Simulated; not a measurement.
# Cost against accuracy in the optics of SmAlS3 (model structure)

Aim: to see which settings the spectrum of SmAlS3 (model structure) depends on, and what each costs. The cell was made here by substitution or stacking, whether or not such a phase is known. It was built so: All Cr replaced by Al and O replaced by S in the Pm-3m structure of SmCrO3.

Program: an electronic-structure code. Level of theory: DFT, PBE+U, plane-wave PAW, default files, scalar-relativistic, independent-particle optical response without local fields. Results are calculated unless marked as measured.

In doubt: a part-filled 4f shell, where there is one, can sit in one of many states, so energies may not be the lowest and differences between runs may mislead; derivatives with an open 4f shell can jump between states (step 2), which bears on forces and vibrations.

### Step 1. The starting structure

Symmetry: Pm-3m, No. 221, cubic system. The conventional cell has a = 4.503 Å, b = 4.503 Å, c = 4.503 Å, α = 90.00°, β = 90.00°, γ = 90.00°. Nearest to Sm lie 12 S at 3.18 Å. S has 2 Al at 2.25 Å and 4 Sm at 3.18 Å nearest. Nearest to Al lie 6 S at 2.25 Å. All Cr replaced by Al and O replaced by S in the Pm-3m structure of SmCrO3. Farther neighbours and most contacts between anions are not listed.

### Step 2. Relaxation

Spectra hang on bond lengths, so the cell is first brought to its minimum.

This step: DFT, PBE+U, plane-wave PAW, default files, scalar-relativistic, relaxation.

The input, input.yaml:

```yaml
crystal:
  lattice:
    - [4.50285234, 0.0, 0.0]
    - [0.0, 4.50285234, 0.0]
    - [0.0, 0.0, 4.50285234]
  atoms:
    - { symbol: Sm, position: [0.0, 0.0, 0.0], spin: 5.0 }
    - { symbol: S, position: [0.5, 0.0, 0.5] }
    - { symbol: S, position: [0.0, 0.5, 0.5] }
    - { symbol: S, position: [0.5, 0.5, 0.0] }
    - { symbol: Al, position: [0.5, 0.5, 0.5] }
magnetization:
  spin_polarized: true
kpoints:
  mp_grid: { grid: [5, 5, 5] }
scf:
  occupations: { method: fermi_dirac, width: 0.05 }
hamiltonian:
  xc: pbe
  pseudopotentials: { kind: paw }
  hubbard: [{ species: Sm, l: f, u_eff: 6 }]
output:
  forces: true
  stress: true
relax:
  f_tol: 0.02
  max_steps: 50
  cell: {}
```

Run with:

```bash
> dft run input.yaml --threads 2 --pin off --max-ram 5120MiB --backend cpu --events-out ev --progress --plain --runs-dir out
```

Numbers of over 12 decimals in the logs are rounded to 6 here.

What it wrote:

```text
Sm: projections on atomic orbitals take those of the free atom [Kr 4d10] 4f6 5s2 5p6 5d0 6s2, of charge +0.00 (hamiltonian.pseudopotentials.projection_atoms); the dataset's partial waves leave at most 1.0e-3 of an orbital's norm unspanned inside its sphere
[...]
cell:  # Å, volume = 105.1229 Å³
    - [4.716729, 0, 0]
    - [0, 4.725147, 0.0]
    - [0, 0.0, 4.716729]
  atoms:
    - { symbol: Sm, position: [0, 0, 0] }
    - { symbol: S, position: [0.5, 0, 0.5] }
    - { symbol: S, position: [0, 0.500000, 0.5] }
    - { symbol: S, position: [0.5, 0.500000, 0] }
    - { symbol: Al, position: [0.5, 0.500000, 0.5] }
[key lines of the parts left out:]
SCF converged after 6 iterations
Magnetization: 5.9363 μB (21.4682 up, 15.5318 down)
Free energy (F): -11493.402140 eV
Fermi energy:    7.775279 eV
P = ⅓ Tr σ = 0.0085 GPa (0.085 kbar)
```

Wall time 2 min (2 threads of Arm Neoverse V2, shared host); peak memory 0.6 GiB.

Step by step:

```tsv
step	energy less that of the first step (eV)	largest force component (eV/Å)	pressure (GPa)	volume (Å³)
1	0.0000	0.0000	11.75	91.30
2	-0.3733	0.0000	2.16	100.43
3	-0.3910	0.0000	0.37	102.76
4	-0.3915	0.0000	-0.01	103.28
5*	-0.3944	0.0000	0.01	103.28
6	-1.9021	0.0000	1.26	103.28
7	-1.9087	0.0000	0.27	104.72
8	-1.9089	0.0000	0.01	105.11
9	-1.9089	0.0000	0.00	105.12
10	-1.9089	0.0000	0.00	105.12
11*	-1.9095	0.0000	0.01	105.12
11*	-1.9095	0.0000	0.01	105.12
```

Relaxation steps marked * repeat the geometry before them on a plane-wave basis chosen anew for their cell, so energy and pressure can jump there.

```tsv
cell as run	before	after	change
a (Å)	4.503	4.717	+4.7 %
b (Å)	4.503	4.725	+4.9 %
c (Å)	4.503	4.717	+4.7 %
volume (Å³/atom)	18.26	21.02	+15.1 %
```

Final coordinates:

```xyz
5
Lattice="4.7167 0.0000 0.0000 0.0000 4.7251 0.0000 0.0000 0.0000 4.7167" Properties=species:S:1:pos:R:3 pbc="T T T"
Sm    0.0000    0.0000    0.0000
S     2.3584    0.0000    2.3584
S     0.0000    2.3626    2.3584
S     2.3584    2.3626    0.0000
Al    2.3584    2.3626    2.3584
```

The relaxation ends with a pressure of 0.01 GPa.

### Step 3. Spectrum

The spectrum is a sum over vertical transitions between filled and empty bands at the fixed density, so many empty bands are needed.

This step: DFT, PBE+U, plane-wave PAW, default files, scalar-relativistic, independent-particle optical response without local fields.

The input, input.yaml:

```yaml
crystal:
  lattice:
    - [4.7167293409, 0.0, 0.0]
    - [0.0, 4.7251466114, 0.0]
    - [0.0, 0.0, 4.7167293409]
  atoms:
    - { symbol: Sm, position: [0.0, 0.0, 0.0], spin: 5.0 }
    - { symbol: S, position: [0.5, 0.0, 0.5] }
    - { symbol: S, position: [0.0, 0.5, 0.5] }
    - { symbol: S, position: [0.5, 0.5, 0.0] }
    - { symbol: Al, position: [0.5, 0.5, 0.5] }
magnetization:
  spin_polarized: true
kpoints:
  mp_grid: { grid: [6, 6, 6] }
scf:
  occupations: { method: fermi_dirac, width: 0.1 }
hamiltonian:
  xc: pbe
  pseudopotentials: { kind: paw }
  hubbard: [{ species: Sm, l: f, u_eff: 6 }]
output:
  optics:
    e_range: [0, 30]
    de: 0.05
    sigma: 0.15
    drude_damping: 0.05
    nscf_kmesh: { grid: [7, 7, 7] }
    bands: auto
```

What it wrote:

```text
[...]
Crystal: 5 atoms, lattice volume = 105.123 Å³
Basis set: ecut = 420 eV, 2103 PW (Γ)
Bands: 32, of which v1, the nominal top of the filled ones, is band 19 counted from 1 (18 counted from 0)
[...]
k-points: 40 of 216
[...]
SCF 1 converged in 13 iterations: F = -11493.404888 eV  dr2 = 7.70e-12
[...]
SCF converged after 38 iterations (25 of them in the search for the orbital order of the open f shells)
Magnetization: 5.7333 μB (21.3666 up, 15.6334 down)
[...]
Free energy (F): -11493.404888 eV
[...]
Fermi energy:    7.786300 eV
[...]
(head of the table of spectra)
# intraband_term = drude
# n_periodic_directions = 3
# eps1_interband_at_0(xx yy zz xy xz yz) = 44.880993 40.511027 44.880993 0.000000 0.000000 0.000000
# eps1_interband_at_0_completed(xx yy zz) = 44.899759 40.529953 44.899759
# k_sum = mesh_cells
# eps2_relative_error = 0.0003
# drude_weight_relative_error = 0.0013
# eps1_interband_at_0_relative_error = 0.0065
# f_sum_interband_n_eff(xx yy zz) = 28.588977 28.586263 28.588977
# f_sum_interband_n_eff_momentum_only(xx yy zz) = 36.497119 36.481774 36.497119
# fermi_ev = 7.771950
# fermi_mp_grid = 7 7 7
# fermi_mp_shift = 0 0 0
# occupation_method = fermi_dirac
# smearing_width_ev = 1e-1
# drude_damping_ev = 5e-2
# drude_plasma_energy_squared_ev2(xx yy zz xy xz yz) = 8.547362 8.386007 8.547362 0.000000 0.000000 0.000000
# drude_plasma_energy_ev(xx yy zz) = 2.923587 2.895860 2.923587
# f_sum_intraband_n_eff(xx yy zz) = 0.651650 0.639349 0.651650
# f_sum_n_eff(xx yy zz) = 29.240627 29.225612 29.240627 of n_electrons = 37.000000
```

Wall time 13 min (2 threads); peak memory 2.2 GiB; 19 min of CPU time.

Numbers from this step:

* magnetization: 5.733 μB
* absolute magnetization: 6.190 μB
* site moments: 5.863, -0.06857, -0.05190, -0.05190, 0.001748 μB
* main peak of the optical conductivity above 1 eV, first axis: 5.764 eV
* centre of weight of the strongest loss peak in the window: 25.59 eV
* Drude plasma energy, first axis: 2.924 eV
* bands summed: 98
* spectra valid up to: 36.28 eV
* program's estimate of the k-sum error in Im epsilon: 0.03 %
* electrons in the f-sum: 29.24

Table of Im ε by photon energy; read off at these points:

```tsv
photon energy (eV)	E ∥ x or z	E ∥ y
1.0	6.19	4.88
2.0	2.28	2.53
3.0	1.20	0.952
4.0	2.49	2.82
5.0	7.63	7.87
5.7	11.9	12.0
6.0	10.8	10.7
7.0	8.19	8.10
8.0	5.77	5.68
9.0	4.33	4.15
10.0	2.68	2.73
11.0	1.89	1.92
12.0	1.65	1.64
13.0	1.15	1.16
14.0	0.762	0.766
15.0	0.654	0.653
16.0	0.477	0.488
17.0	0.331	0.330
18.0	0.277	0.275
19.0	0.225	0.222
20.0	0.480	0.480
21.0	1.10	1.08
22.0	1.54	1.56
22.4	1.76	1.80
23.0	1.25	1.25
24.0	0.865	0.872
25.0	0.330	0.336
26.0	0.241	0.244
27.0	0.171	0.171
28.0	0.156	0.154
29.0	0.111	0.112
30.0	0.131	0.131
```

The most distinct maxima of the Im ε (E ∥ x or z) lie at 5.7 and 22.4 eV, the highest at 5.7 eV. 

### Step 4. Cutoff, 600 eV

The plane-wave cutoff bounds the basis of the wave functions.

Changes to input.yaml since step 3:

```diff
@@ -21,2 +21,4 @@
   hubbard: [{ species: Sm, l: f, u_eff: 6 }]
+basis:
+  ecutwfc: 600
 output:
```

What it wrote:

```text
[...]
Crystal: 5 atoms, lattice volume = 105.123 Å³
Basis set: ecut = 600 eV, 3439 PW (Γ)
Bands: 32, of which v1, the nominal top of the filled ones, is band 19 counted from 1 (18 counted from 0)
[...]
k-points: 40 of 216
[...]
SCF 1 converged in 13 iterations: F = -11493.409916 eV  dr2 = 6.40e-12
[...]
SCF converged after 31 iterations (18 of them in the search for the orbital order of the open f shells)
Magnetization: 5.7339 μB (21.3670 up, 15.6330 down)
[...]
Free energy (F): -11493.409916 eV
[...]
Fermi energy:    7.785682 eV
[...]
(head of the table of spectra)
# intraband_term = drude
# n_periodic_directions = 3
[...]
# eps1_interband_at_0_completed(xx yy zz) = 44.868237 40.541253 44.868237
# k_sum = mesh_cells
# eps2_relative_error = 0.0003
# drude_weight_relative_error = 0.0013
# eps1_interband_at_0_relative_error = 0.0065
# f_sum_interband_n_eff(xx yy zz) = 28.587228 28.584359 28.587228
# f_sum_interband_n_eff_momentum_only(xx yy zz) = 36.491619 36.476289 36.491619
# fermi_ev = 7.771261
# fermi_mp_grid = 7 7 7
# fermi_mp_shift = 0 0 0
# occupation_method = fermi_dirac
# smearing_width_ev = 1e-1
# drude_damping_ev = 5e-2
[...]
# drude_plasma_energy_ev(xx yy zz) = 2.924537 2.897123 2.924537
# f_sum_intraband_n_eff(xx yy zz) = 0.652074 0.639906 0.652074
# f_sum_n_eff(xx yy zz) = 29.239302 29.224265 29.239302 of n_electrons = 37.000000
```

Wall time 14 min (2 threads); peak memory 2.6 GiB; 22 min of CPU time.

Numbers from this step:

| Quantity | Value |
| --- | --- |
| magnetization | 5.734 μB |
| site moments | 5.864, -0.06847, -0.05183, -0.05183, 0.001746 μB |
| main peak of the optical conductivity above 1 eV, first axis | 5.765 eV |
| Drude plasma energy, first axis | 2.925 eV |
| spectra valid up to | 36.27 eV |

The runs together, line E ∥ x or z. Im ε, E ∥ x or z against photon energy; read off at these points:

```tsv
photon energy (eV)	base run	cutoff, 600 eV
1.0	6.19	6.19
2.0	2.28	2.28
3.0	1.20	1.20
4.0	2.49	2.49
5.0	7.63	7.63
5.7	11.9	11.9
6.0	10.8	10.8
7.0	8.19	8.19
8.0	5.77	5.77
9.0	4.33	4.33
10.0	2.68	2.68
11.0	1.89	1.89
12.0	1.65	1.65
13.0	1.15	1.15
14.0	0.762	0.762
15.0	0.654	0.654
16.0	0.477	0.477
17.0	0.331	0.331
18.0	0.277	0.277
19.0	0.225	0.225
20.0	0.480	0.482
21.0	1.10	1.11
22.0	1.54	1.55
22.4	1.76	1.76
23.0	1.25	1.24
24.0	0.865	0.862
25.0	0.330	0.330
26.0	0.241	0.241
27.0	0.171	0.171
28.0	0.156	0.156
29.0	0.111	0.111
30.0	0.131	0.131
```

The conductivity's main peak above 1 eV stays at 5.76 eV, the Drude plasma energy along the first axis stays at 2.92 eV and the centre of weight of the strongest loss peak stays at 25.6 eV, at about the same cost.

### Step 5. Bands for a narrow window

Transitions reach only as high as the empty bands summed, and the bands left out also lower the static response.

Changes to input.yaml since step 4:

```diff
@@ -21,4 +21,2 @@
   hubbard: [{ species: Sm, l: f, u_eff: 6 }]
-basis:
-  ecutwfc: 600
 output:
@@ -30,2 +28,2 @@
     nscf_kmesh: { grid: [7, 7, 7] }
-    bands: auto
+    bands: { spectra_wanted_up_to: 10 }
```

What it wrote:

```text
[...]
Crystal: 5 atoms, lattice volume = 105.123 Å³
Basis set: ecut = 420 eV, 2103 PW (Γ)
Bands: 32, of which v1, the nominal top of the filled ones, is band 19 counted from 1 (18 counted from 0)
[...]
k-points: 40 of 216
[...]
SCF 1 converged in 13 iterations: F = -11493.404888 eV  dr2 = 7.70e-12
[...]
SCF converged after 38 iterations (25 of them in the search for the orbital order of the open f shells)
Magnetization: 5.7333 μB (21.3666 up, 15.6334 down)
[...]
Free energy (F): -11493.404888 eV
[...]
Fermi energy:    7.786300 eV
[...]
(head of the table of spectra)
# intraband_term = drude
# n_periodic_directions = 3
[...]
# eps1_interband_at_0_completed(xx yy zz) = 44.893334 40.523699 44.893334
# k_sum = mesh_cells
# eps2_relative_error = 0.0007
# drude_weight_relative_error = 0.0013
# eps1_interband_at_0_relative_error = 0.0069
# f_sum_interband_n_eff(xx yy zz) = 26.372176 26.380942 26.372176
# f_sum_interband_n_eff_momentum_only(xx yy zz) = 33.659179 33.647043 33.659179
# fermi_ev = 7.771932
# fermi_mp_grid = 7 7 7
# fermi_mp_shift = 0 0 0
# occupation_method = fermi_dirac
# smearing_width_ev = 1e-1
# drude_damping_ev = 5e-2
[...]
# drude_plasma_energy_ev(xx yy zz) = 2.923451 2.895769 2.923451
# f_sum_intraband_n_eff(xx yy zz) = 0.651590 0.639309 0.651590
# f_sum_n_eff(xx yy zz) = 27.023765 27.020250 27.023765 of n_electrons = 37.000000
```

Elapsed: 5.9 min, on 2 threads; peak memory 1.6 GiB.

Read-outs, printed or worked out from the files:

* magnetization: 5.733 μB
* site moments: 5.863, -0.06857, -0.05190, -0.05190, 0.001748 μB
* main peak of the optical conductivity above 1 eV, first axis: 5.764 eV
* Drude plasma energy, first axis: 2.923 eV
* bands summed: 50
* spectra valid up to: 15.36 eV
* program's estimate of the k-sum error in Im epsilon: 0.07 %
* electrons in the f-sum: 27.02

The runs together, line E ∥ x or z. Table of Im ε, E ∥ x or z by photon energy; read off at these points:

```tsv
photon energy (eV)	base run	bands for a narrow window
1.0	6.19	6.19
2.0	2.28	2.28
3.0	1.20	1.20
4.0	2.49	2.49
5.0	7.63	7.62
5.7	11.9	11.9
6.0	10.8	10.8
7.0	8.19	8.19
8.0	5.77	5.77
9.0	4.33	4.33
10.0	2.68	2.68
11.0	1.89	-
12.0	1.65	-
13.0	1.15	-
14.0	0.762	-
15.0	0.654	-
16.0	0.477	-
17.0	0.331	-
18.0	0.277	-
19.0	0.225	-
20.0	0.480	-
21.0	1.10	-
22.0	1.54	-
22.4	1.76	-
23.0	1.25	-
24.0	0.865	-
25.0	0.330	-
26.0	0.241	-
27.0	0.171	-
28.0	0.156	-
29.0	0.111	-
30.0	0.131	-
```

The conductivity's main peak above 1 eV stays at 5.76 eV and the Drude plasma energy along the first axis stays at 2.92 eV, in 47 % of the base run's time.

### Step 6. Cost and result

Times are for 2 threads of Arm Neoverse V2, shared host. Results by setting:

```tsv
no.	run	Drude plasma energy, first axis (eV)	main peak of the optical conductivity above 1 eV, first axis (eV)	time	memory (GiB)
1	spectrum	2.924	5.764	13 min	2.2
2	cutoff, 600 eV	2.925	5.765	14 min	2.6
3	bands for a narrow window	2.923	5.764	5.9 min	1.6
```

### Step 7. What came out

```yaml
main_peak_of_the_optical_conductivity_above_1_ev_first_axis: 5.76 eV
drude_plasma_energy_first_axis: 2.92 eV
centre_of_weight_of_the_strongest_loss_peak_in_the_window_first_axis: 25.6 eV
```

What this shows: The Drude plasma energy along the first axis changes by under 1 % in “cutoff, 600 eV” and “bands for a narrow window”. Along x the bare Drude plasma energy is 2.9 eV; Re ε first rises through zero at 1.42 eV, far lower, because interband transitions screen the carriers. Im ε is 3.2 there, so the loss peak at that energy is weak. In the base run ε includes the program's bounded estimate of what the bands above those summed add. The carriers' damping of 0.05 eV is typed, not computed; at 0.8 eV the carriers give 8 % of Im ε along the first axis; the rest comes from the sum over bands, which at low energy also holds close bands and the noise of the mesh. Spin-orbit coupling is left out although heavy atoms are present. The magnetic state comes from one start and need not be the lowest. The cell grew by 15 % in the relaxation, which can come from the guessed start or, where layers or molecules are weakly bound, from the missing dispersion term; a larger cell lowers ε. The Fermi-Dirac width of 0.1 eV acts as an electron temperature of 1200 K in the carriers' term. Besides steps told in other documents, this task had 1 run with a known fault of program or setting; those not told in a step above aren't shown.

[Logs are printed without paths, hosts, clocks, repeated set-up lines and the standing remarks that a program may print on its own settings, such as how far it seeks lower states.]

[Hosts, paths, dates, database ids (printed as entryN), source tags and the programs' standing remarks are cut or masked in the printed files.]
